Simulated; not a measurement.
# MgI2: band edges against volume

Aim: follow the gap, extrema and masses of MgI2 with volume.

Method: DFT LDA, scalar-relativistic, plane waves, PAW.

This is a report of a sequence of runs, with most program output left out.

The database entry behind the starting cell has ideal inner coordinates that were not refined, so it need not match the best structure at ambient conditions.

### 1. Starting point

Symmetry: P-3m1, No. 164, trigonal system. The conventional cell has a = 4.140 Å, b = 4.140 Å, c = 6.880 Å, α = 90.00°, β = 90.00°, γ = 120.00°. Nearest to Mg lie 6 I at 2.94 Å. I has 3 Mg at 2.94 Å nearest. Farther neighbours and most contacts between anions are not listed.

### 2. The cell as tabulated

The cell keeps its given size, so that the results do not carry the functional's error in volume. The ions relax in it.

File input.yaml:

```yaml
crystal:
  lattice:
    - [4.14, 0.0, 0.0]
    - [-2.07, 3.585345, 0.0]
    - [0.0, 0.0, 6.88]
  atoms:
    - { symbol: Mg, position: [0.0, 0.0, 0.0] }
    - { symbol: I, position: [0.333333, 0.666667, 0.25] }
    - { symbol: I, position: [0.666667, 0.333333, 0.75] }
kpoints:
  mp_grid: { grid: [6, 6, 4] }
hamiltonian:
  xc: lda
scf:
  occupations: { method: gaussian, width: 0.02 }
output:
  forces: true
  stress: true
  eigenvalues: true
  populations: true
  write_density: true
  write_potential: true
  elf: true
  volumetric_format: npy
relax:
  adjacent_minimum: "off"
  f_tol: 0.001
  max_steps: 60
```

Command:

```console
$ dft run input.yaml --threads 4 --pin off --max-ram 8192MiB --backend cpu --events-out ev --progress --plain --runs-dir out
```

Run time: 3.6 s. Hardware: 4 threads of Arm Neoverse V2, shared host; peak memory 0.48 GiB; 13 s of CPU time.

Step by step:

| step | energy less that of the first step (eV) | largest force component (eV/Å) |
| --- | --- | --- |
| 1 | 0.0000 | 0.3753 |
| 2 | -0.0183 | 0.2437 |
| 3 | -0.0293 | 0.0225 |
| 4 | -0.0294 | 0.0006 |
| 5 | -0.0294 | 0.0007 |

Forces are held to the 12 operations that the run works with; a distortion that breaks them can't arise in this run.

The atoms that moved most (Å):

| atom | dx | dy | dz | length |
| --- | --- | --- | --- | --- |
| I2 | 0.000 | 0.000 | -0.077 | 0.077 |
| I3 | 0.000 | 0.000 | 0.077 | 0.077 |

The relaxed structure:

```xyz
3
Lattice="4.1400 0.0000 0.0000 -2.0700 3.5853 0.0000 0.0000 0.0000 6.8800" Properties=species:S:1:pos:R:3 pbc="T T T"
Mg    0.0000    0.0000    0.0000
I     0.0000    2.3902    1.6431
I     2.0700    1.1951    5.2369
```

This step gave:

- free energy: -16616.5202 eV
- pressure: -0.9123 GPa
- energy per atom: -5538.8401 eV
- volume per atom: 34.04 Å³
- VBM k: 0, 0, 0
- CBM k: 0, -0.5, 0.25
- gap on the ground-state mesh: 3.402 eV
- direct gap on the ground-state mesh: 3.508 eV

Electrostatic potential energy in the ac plane at fractional y = 0.333, with atoms of I within 0.2 Å of it. With pseudopotentials it is smooth inside the atoms' cores, unlike the true potential.

Ten even steps from '_' (-13 eV) to '@' (11 eV), each cell a mean:
```
%%########%%%%%%%%##%%%%%%%%
%%%%####%%%%####++====**##%%
%%%%%%%%%%%%++::______..++##
%%%%%%%%%%##--__::++--__..**
%%@@@@@@%%**....%%@@@@--__==
%%@@@@@@%%**....@@@@@@==__==
%%@@@@@@@@##::__++##**....++
@@@@@@@@@@%%++..__..____==##
@@@@@@@@@@@@##**--::::==##%%
@@@@@@@@@@@@@@%%######%%@@@@
@@@@@@@@@@@@@@@@@@@@@@@@@@@@
@@@@@@@@@@@@@@@@@@@@@@@@@@@@
@@@@@@@@@@@@@@@@@@@@@@@@@@@@
@@@@@@@@@@@@@@@@@@@@@@@@@@@@
@@%%%%%%@@@@@@@@@@@@@@@@@@@@
%%######%%%%@@@@@@@@@@@@@@@@
%%##****##%%@@@@@@@@@@@@@@%%
##******##%%@@@@@@@@@@@@@@%%
%%##**####%%@@@@@@@@@@@@@@%%
%%######%%%%@@@@@@@@@@@@@@%%
%%######%%%%@@@@@@@@@@@@@@%%
%%########%%@@@@@@@@@@@@@@%%
%%########%%%%@@@@@@@@@@%%%%
```
Columns run along a (4.1 Å; values clipped at the 3rd and 97th percentile), rows up along c (6.9 Å). Atoms in or near the plane, at fractional coordinates: I at (0.67, 0.76).

Valence density in the ac plane at fractional y = 0.333, with atoms of I within 0.2 Å of it. It is the smooth field of the valence electrons, not physical close to the nuclei.

Ten steps, logarithmic in the rise over the least value, from '0' (0 e/Å³) to '9' (17 e/Å³), each cell a mean:
```
00000011111110
00000112222211
10001123444322
10001234677532
10001235999742
10001236999742
10001134788632
00000123555421
00000012333211
00000001121110
00000000000000
00000000000000
00000000000000
00000000000000
01111000000000
11111100000000
12221100000001
12222100000001
12221100000001
11211100000000
11111000000000
01110000000000
00000000000000
```
Columns run along a (4.1 Å), rows up along c (6.9 Å). Atoms in or near the plane, at fractional coordinates: I at (0.67, 0.76).

ELF in the ac plane at fractional y = 0.333, with atoms of I within 0.2 Å of it. It is the smooth field of the valence electrons, not physical close to the nuclei.

Ten even steps from '_' (0.01) to '@' (0.81), each cell a mean:
```
::..____..--++##########**==
==..__..--**%%%%%%##%%%%%%##
**--..::++%%@@%%##**####%%@@
##--..::**@@%%##++====**%%@@
%%==..::##%%##**::--::==##%%
##--__..##%%##**::++::==##%%
##--__..**%%%%##==--==**%%%%
**::__..++%%%%%%##**##%%%%@@
==..____--##@@@@%%%%%%@@@@%%
..______..==##@@@@@@@@@@%%++
____________--++##%%##**--..
______________..::--::..____
..--==--::__________________
++**####++--..____________::
##%%@@%%##++::__________..==
%%@@@@@@%%##--..________--**
%%@@@@@@%%##==..________--**
%%@@@@@@@@%%==..________--**
@@@@@@@@@@##==..________--**
%%@@@@@@%%**--..________::++
**%%%%%%##==..__________..--
--======--::..__......__....
..............::--==----::..
```
Columns run along a (4.1 Å), rows up along c (6.9 Å). Atoms in or near the plane, at fractional coordinates: I at (0.67, 0.76).

### 3. Another volume, V/V0 1.06

The geometry is relaxed under the constraints or the target pressure that the input names.

The next volume of the series.

The cell differs from the one that the last finished run ended in (a 4.140 → 4.221 Å, b 4.140 → 4.221 Å, c 6.880 → 7.015 Å).

File input.yaml:

```yaml
crystal:
  lattice:
    - [4.2211969838, 0.0, 0.0]
    - [-2.1105984919, 3.6556638223, 0.0]
    - [0.0, 0.0, 7.0149362183]
  atoms:
    - { symbol: Mg, position: [0.0, 0.0, 0.0] }
    - { symbol: I, position: [0.3333333333, 0.6666666667, 0.2388216771] }
    - { symbol: I, position: [0.6666666667, 0.3333333333, 0.7611783229] }
kpoints:
  mp_grid: { grid: [6, 6, 4] }
hamiltonian:
  xc: lda
scf:
  occupations: { method: gaussian, width: 0.02 }
output:
  forces: true
  stress: true
  eigenvalues: true
relax:
  adjacent_minimum: "off"
  f_tol: 0.001
  max_steps: 60
  cell: { stress_tol: 0.02, fix: [volume] }
```

It took 5.7 s on 4 threads; peak memory 0.48 GiB; 20 s of CPU time.

Step by step:

| step | energy less that of the first step (eV) | largest force component (eV/Å) | pressure (GPa) | volume (Å³) |
| --- | --- | --- | --- | --- |
| 1 | 0.0000 | 0.2669 | -2.40 | 108.25 |
| 2 | -0.0221 | 0.1275 | -1.01 | 108.25 |
| 3 | -0.0318 | 0.0237 | -1.13 | 108.25 |
| 4 | -0.0352 | 0.0058 | -1.00 | 108.25 |
| 5 | -0.0365 | 0.0025 | -0.80 | 108.25 |
| 6 | -0.0365 | 0.0002 | -0.80 | 108.25 |
| 7* | -0.0365 | 0.0001 | -0.80 | 108.25 |

Relaxation steps marked * repeat the geometry before them on a plane-wave basis chosen anew for their cell, so energy and pressure can jump there.

The run keeps the 12 symmetry operations that it works with, so distortions that break them were not tested.

| conventional cell, symmetrised | before | after | change |
| --- | --- | --- | --- |
| a (Å) | 4.221 | 4.119 | -2.4 % |
| b (Å) | 4.221 | 4.119 | -2.4 % |
| c (Å) | 7.015 | 7.369 | +5.0 % |
| volume (Å³/atom) | 36.08 | 36.08 | +0.0 % |

The atoms that moved most (Å, as changes of fractional coordinates times the final cell):

| atom | dx | dy | dz | length |
| --- | --- | --- | --- | --- |
| I3 | 0.000 | 0.000 | 0.107 | 0.107 |
| I2 | 0.000 | 0.000 | -0.107 | 0.107 |

Final coordinates:

```xyz
3
Lattice="4.1186 0.0000 0.0000 -2.0593 3.5668 0.0000 0.0000 0.0000 7.3689" Properties=species:S:1:pos:R:3 pbc="T T T"
Mg    0.0000    0.0000    0.0000
I     0.0000    2.3779    1.6527
I     2.0593    1.1889    5.7162
```

The relaxation ends with a largest force component of 1.3e-4 eV/Å.

### 4. Band mesh and path, band mesh 12×12×6, V/V0 1.06

Transport needs the bands over the whole zone. They are solved at fixed density on 12×12×6 points, with empty bands.

File input.yaml:

```yaml
crystal:
  lattice:
    - [4.1185589046, 0.0, 0.0]
    - [-2.0592794523, 3.5667766384, 0.0]
    - [0.0, 0.0, 7.3689294981]
  atoms:
    - { symbol: Mg, position: [0.0, 0.0, 0.0] }
    - { symbol: I, position: [0.3333333333, 0.6666666667, 0.224278884] }
    - { symbol: I, position: [0.6666666667, 0.3333333333, 0.775721116] }
kpoints:
  mp_grid: { grid: [6, 6, 4] }
  band_path:
    path:
      - [[0.0, 0.0, 0.0], [0.5, 0.0, 0.0], [0.33333333, 0.33333333, 0.0], [0.0, 0.0, 0.0], [0.0, 0.0, 0.5], [0.5, 0.0, 0.5], [0.33333333, 0.33333333, 0.5], [0.0, 0.0, 0.5]]
      - [[0.5, 0.0, 0.5], [0.5, 0.0, 0.0]]
      - [[0.33333333, 0.33333333, 0.5], [0.33333333, 0.33333333, 0.0]]
    npoints: 8
hamiltonian:
  xc: lda
scf:
  occupations: { method: gaussian, width: 0.01 }
  n_extra_bands: 9
output:
  eigenvalues: true
  boltztrap: { nscf_kmesh: [12, 12, 6] }
checkpoint:
  read: start.run
  write: ck
  compress: false
  write_wavefunctions: false
  write_every: 100000
```

Wall time 3.8 s (4 threads); peak memory 0.49 GiB.

Electronic bands along the path, in eV, zero at the Fermi level of the run; v1 is the highest filled band, c1 the lowest empty one:

| point | v4 | v3 | v2 | v1 | c1 | c2 | c3 | c4 |
| --- | --- | --- | --- | --- | --- | --- | --- | --- |
| Γ | -2.08 | -1.99 | -1.74 | -1.74 | 1.86 | 3.02 | 4.97 | 4.97 |
| halfway | -3.23 | -2.63 | -2.07 | -1.94 | 2.73 | 3.53 | 4.66 | 5.28 |
| M | -3.40 | -3.03 | -2.55 | -2.19 | 1.82 | 3.52 | 3.78 | 5.45 |
| halfway | -3.67 | -3.38 | -2.71 | -2.54 | 2.30 | 4.27 | 4.57 | 5.24 |
| K | -4.25 | -3.72 | -2.75 | -2.75 | 2.32 | 5.41 | 5.41 | 5.87 |
| halfway | -3.69 | -2.66 | -2.43 | -2.06 | 3.05 | 4.13 | 4.81 | 5.08 |
| Γ | -2.08 | -1.99 | -1.74 | -1.74 | 1.86 | 3.02 | 4.97 | 4.97 |
| halfway | -2.06 | -2.06 | -1.76 | -1.76 | 2.31 | 3.04 | 4.92 | 4.92 |
| A | -2.04 | -2.04 | -1.78 | -1.78 | 2.75 | 3.03 | 4.88 | 4.88 |
| halfway | -2.98 | -2.58 | -2.56 | -2.02 | 2.65 | 3.80 | 4.54 | 5.46 |
| L | -3.01 | -2.96 | -2.51 | -2.29 | 1.74 | 3.45 | 3.79 | 4.31 |
| halfway | -3.73 | -3.30 | -2.49 | -2.36 | 2.42 | 3.89 | 4.26 | 5.11 |
| H | -4.42 | -3.87 | -2.40 | -2.40 | 2.94 | 4.07 | 4.07 | 5.51 |
| halfway | -3.36 | -2.64 | -2.54 | -2.30 | 2.98 | 3.94 | 4.91 | 5.20 |
| A | -2.04 | -2.04 | -1.78 | -1.78 | 2.75 | 3.03 | 4.88 | 4.88 |
| jump to L | -3.01 | -2.96 | -2.51 | -2.29 | 1.74 | 3.45 | 3.79 | 4.31 |
| halfway | -3.23 | -3.00 | -2.50 | -2.24 | 1.75 | 3.35 | 4.12 | 4.74 |
| M | -3.40 | -3.03 | -2.55 | -2.19 | 1.82 | 3.52 | 3.78 | 5.45 |
| jump to H | -4.42 | -3.87 | -2.40 | -2.40 | 2.94 | 4.07 | 4.07 | 5.51 |
| halfway | -4.34 | -3.79 | -2.57 | -2.57 | 2.60 | 4.57 | 4.57 | 5.79 |
| K | -4.25 | -3.72 | -2.75 | -2.75 | 2.32 | 5.41 | 5.41 | 5.87 |

On this path the gap is indirect, 3.48 eV, with the valence top at Γ and the conduction bottom between L and M. The least direct gap is 3.60 eV.

### 5. Effective masses, V/V0 1.06

Central differences along 13 directions give the curvature at each extremum. Two step lengths are used, which the caption names.

input.yaml, the sections that differ from step 4:

```yaml
kpoints:
  mp_grid: { grid: [6, 6, 4] }
output:
  eigenvalues: true
  eigenstates:
    kpoints:
      - [0.0, -0.512624719, 0.347392784]
      - [0.005243912, -0.515246675, 0.347392784]
      - [0.0, -0.508083358, 0.347392784]
      - [0.0, -0.512624719, 0.356775196]
      - [0.003708006, -0.511267494, 0.347392784]
      - [0.003708006, -0.517689949, 0.347392784]
      - [0.003708006, -0.514478722, 0.354027151]
      - [0.003708006, -0.514478722, 0.340758416]
      [... 151 more points cut here ...]
# crystal, hamiltonian, scf, checkpoint: as in step 4
```

The job ended after 4.2 s (4 threads; peak memory 0.56 GiB; 16 s of CPU time).

This step gave:

| Quantity | Value |
| --- | --- |
| gap | 3.475 eV |
| least direct gap at the extrema | 3.605 eV |

Principal masses from central differences at 0.008 and 0.03 1/Å; none where several bands meet, where no mass tensor could be fitted or where the gap at the point is too small for a parabola. Band extrema:

| band | point | k1 | k2 | k3 | valleys in the zone | degeneracy | E - E_VBM (eV) | direct gap there (eV) | m1 (m_e) | m2 (m_e) | m3 (m_e) | DOS mass of one valley (m_e) | conductivity mass (m_e) | non-parabolicity (1/eV) |
| --- | --- | --- | --- | --- | --- | --- | --- | --- | --- | --- | --- | --- | --- | --- |
| conduction | (0,0.49,0.35) | 0 | 0.4874 | 0.3474 | 6 | 1 | 3.475 | 3.998 | 0.259 | 0.654 | 2.29 | 0.729 | 0.515 | - |
| conduction | Γ | 0 | 0 | 0 | 1 | 1 | 3.605 | 3.605 | 0.223 | 0.223 | 0.294 | 0.244 | 0.242 | - |
| valence | Γ | 0 | 0 | 0 | 1 | 2 | 0 | 3.605 | - | - | - | - | - | - |

Cartesian directions of the cell; blank where a level close by bends the branch within the step. Directional masses, by row:

| band | point | branch from the edge | offset from the edge (eV) | m along 100 (m_e) | m along 010 (m_e) | m along 001 (m_e) | m along 110 (m_e) | m along 101 (m_e) | m along 011 (m_e) | m along 111 (m_e) |
| --- | --- | --- | --- | --- | --- | --- | --- | --- | --- | --- |
| conduction | (0,0.49,0.35) | 1 | 0 | 0.259 | 0.659 | 2.25 | 0.372 | 0.464 | 1.14 | 0.534 |
| conduction | Γ | 1 | 0 | 0.223 | 0.223 | 0.294 | 0.223 | 0.253 | 0.253 | 0.242 |
| valence | Γ | 1 | 0 | - | - | 8.41 | - | - | - | - |
| valence | Γ | 2 | 0 | 0.255 | 0.255 | 8.41 | 0.255 | 0.495 | 0.499 | 0.375 |

At V/V0 = 1.06 the gap is 3.48 eV, from Γ to k = (0, 0.49, 0.35).

### 6. Another volume, V/V0 1.03

The cell differs from the one that the last finished run ended in (a 4.119 → 4.181 Å, b 4.119 → 4.181 Å, c 7.369 → 6.948 Å).

File input.yaml:

```yaml
crystal:
  lattice:
    - [4.1809926649, 0.0, 0.0]
    - [-2.0904963324, 3.6208458608, 0.0]
    - [0.0, 0.0, 6.9481232423]
  atoms:
    - { symbol: Mg, position: [0.0, 0.0, 0.0] }
    - { symbol: I, position: [0.3333333333, 0.6666666667, 0.2388216771] }
    - { symbol: I, position: [0.6666666667, 0.3333333333, 0.7611783229] }
kpoints:
  mp_grid: { grid: [6, 6, 4] }
hamiltonian:
  xc: lda
scf:
  occupations: { method: gaussian, width: 0.02 }
output:
  forces: true
  stress: true
  eigenvalues: true
relax:
  adjacent_minimum: "off"
  f_tol: 0.001
  max_steps: 60
  cell: { stress_tol: 0.02, fix: [volume] }
```

It took 4.8 s on 4 threads; peak memory 0.48 GiB.

Step by step:

| step | energy less that of the first step (eV) | largest force component (eV/Å) | pressure (GPa) | volume (Å³) |
| --- | --- | --- | --- | --- |
| 1 | 0.0000 | 0.1410 | -1.72 | 105.19 |
| 2 | -0.0080 | 0.0695 | -0.92 | 105.19 |
| 3 | -0.0116 | 0.0192 | -0.92 | 105.19 |
| 4 | -0.0125 | 0.0021 | -0.82 | 105.19 |
| 5 | -0.0125 | 0.0001 | -0.82 | 105.19 |
| 6* | -0.0125 | 0.0001 | -0.82 | 105.19 |

Relaxation steps marked * repeat the geometry before them on a plane-wave basis chosen anew for their cell, so energy and pressure can jump there.

Forces are held to the 12 operations that the run works with; a distortion that breaks them can't arise in this run.

| conventional cell, symmetrised | before | after | change |
| --- | --- | --- | --- |
| a (Å) | 4.181 | 4.119 | -1.5 % |
| b (Å) | 4.181 | 4.119 | -1.5 % |
| c (Å) | 6.948 | 7.161 | +3.1 % |
| volume (Å³/atom) | 35.06 | 35.06 | +0.0 % |

The atoms that moved most (Å, as changes of fractional coordinates times the final cell):

| atom | dx | dy | dz | length |
| --- | --- | --- | --- | --- |
| I2 | 0.000 | 0.000 | -0.057 | 0.057 |
| I3 | 0.000 | 0.000 | 0.057 | 0.057 |

The relaxed structure:

```xyz
3
Lattice="4.1185 0.0000 0.0000 -2.0593 3.5667 0.0000 0.0000 0.0000 7.1605" Properties=species:S:1:pos:R:3 pbc="T T T"
Mg    0.0000    0.0000    0.0000
I     0.0000    2.3778    1.6534
I     2.0593    1.1889    5.5072
```

The relaxation ends with a largest force component of 1.1e-4 eV/Å.

### 7. Bands over the whole zone, band mesh 12×12×6, V/V0 1.03

File input.yaml:

```yaml
crystal:
  lattice:
    - [4.1185165219, 0.0, 0.0]
    - [-2.0592582609, 3.5667399339, 0.0]
    - [0.0, 0.0, 7.160522262]
  atoms:
    - { symbol: Mg, position: [0.0, 0.0, 0.0] }
    - { symbol: I, position: [0.3333333333, 0.6666666667, 0.2309003136] }
    - { symbol: I, position: [0.6666666667, 0.3333333333, 0.7690996864] }
kpoints:
  mp_grid: { grid: [6, 6, 4] }
  band_path:
    path:
      - [[0.0, 0.0, 0.0], [0.5, 0.0, 0.0], [0.33333333, 0.33333333, 0.0], [0.0, 0.0, 0.0], [0.0, 0.0, 0.5], [0.5, 0.0, 0.5], [0.33333333, 0.33333333, 0.5], [0.0, 0.0, 0.5]]
      - [[0.5, 0.0, 0.5], [0.5, 0.0, 0.0]]
      - [[0.33333333, 0.33333333, 0.5], [0.33333333, 0.33333333, 0.0]]
    npoints: 8
hamiltonian:
  xc: lda
scf:
  occupations: { method: gaussian, width: 0.01 }
  n_extra_bands: 9
output:
  eigenvalues: true
  boltztrap: { nscf_kmesh: [12, 12, 6] }
checkpoint:
  read: start.run
  write: ck
  compress: false
  write_wavefunctions: false
  write_every: 100000
```

Wall time 3.7 s (4 threads); peak memory 0.49 GiB.

### 8. Effective masses, V/V0 1.03

input.yaml, the sections that differ from step 7:

```yaml
kpoints:
  mp_grid: { grid: [6, 6, 4] }
output:
  eigenvalues: true
  eigenstates:
    kpoints:
      - [0.0, -0.518690747, 0.332402278]
      - [0.005243858, -0.521312676, 0.332402278]
      - [0.0, -0.514149433, 0.332402278]
      - [0.0, -0.518690747, 0.341519338]
      - [0.003707968, -0.517333537, 0.332402278]
      - [0.003707968, -0.523755925, 0.332402278]
      - [0.003707968, -0.520544731, 0.338849013]
      - [0.003707968, -0.520544731, 0.325955543]
      [... 204 more points cut here ...]
# crystal, hamiltonian, scf, checkpoint: as in step 7
```

Elapsed: 5.1 s, on 4 threads; peak memory 0.62 GiB; 19 s of CPU time.

Principal masses from central differences at 0.008 and 0.03 1/Å; none where several bands meet, where no mass tensor could be fitted or where the gap at the point is too small for a parabola. Band extrema:

| band | point | k1 | k2 | k3 | valleys in the zone | degeneracy | E - E_VBM (eV) | direct gap there (eV) | m1 (m_e) | m2 (m_e) | m3 (m_e) | DOS mass of one valley (m_e) | conductivity mass (m_e) | non-parabolicity (1/eV) |
| --- | --- | --- | --- | --- | --- | --- | --- | --- | --- | --- | --- | --- | --- | --- |
| conduction | (0,0.48,0.33) | 0 | 0.4813 | 0.3324 | 6 | 1 | 3.459 | 3.997 | 0.259 | 0.652 | 1.47 | 0.628 | 0.494 | - |
| conduction | Γ | 0 | 0 | 0 | 1 | 1 | 3.6 | 3.6 | 0.216 | 0.216 | 0.278 | 0.235 | 0.234 | - |
| conduction | K | 0.3333 | 0.3333 | 0 | 2 | 1 | 3.986 | 5.066 | 0.501 | 1 | 1 | 0.795 | 0.751 | - |
| valence | Γ | 0 | 0 | 0 | 1 | 2 | 0 | 3.6 | - | - | - | - | - | - |

At V/V0 = 1.03 the gap is 3.46 eV, from Γ to k = (0, 0.48, 0.33), against 3.48 eV (Γ to k = (0, 0.49, 0.35)) at 1.06.

(Continued in part 2 of 2.)

[Launcher and loader lines and one remark on files are left out of these logs.]

[Logs are printed without paths, hosts, clocks, repeated set-up lines and the standing remarks that a program may print on its own settings, such as how far it seeks lower states.]

[Hosts, paths, dates, database ids (printed as entryN), source tags and the programs' standing remarks are cut or masked in the printed files.]
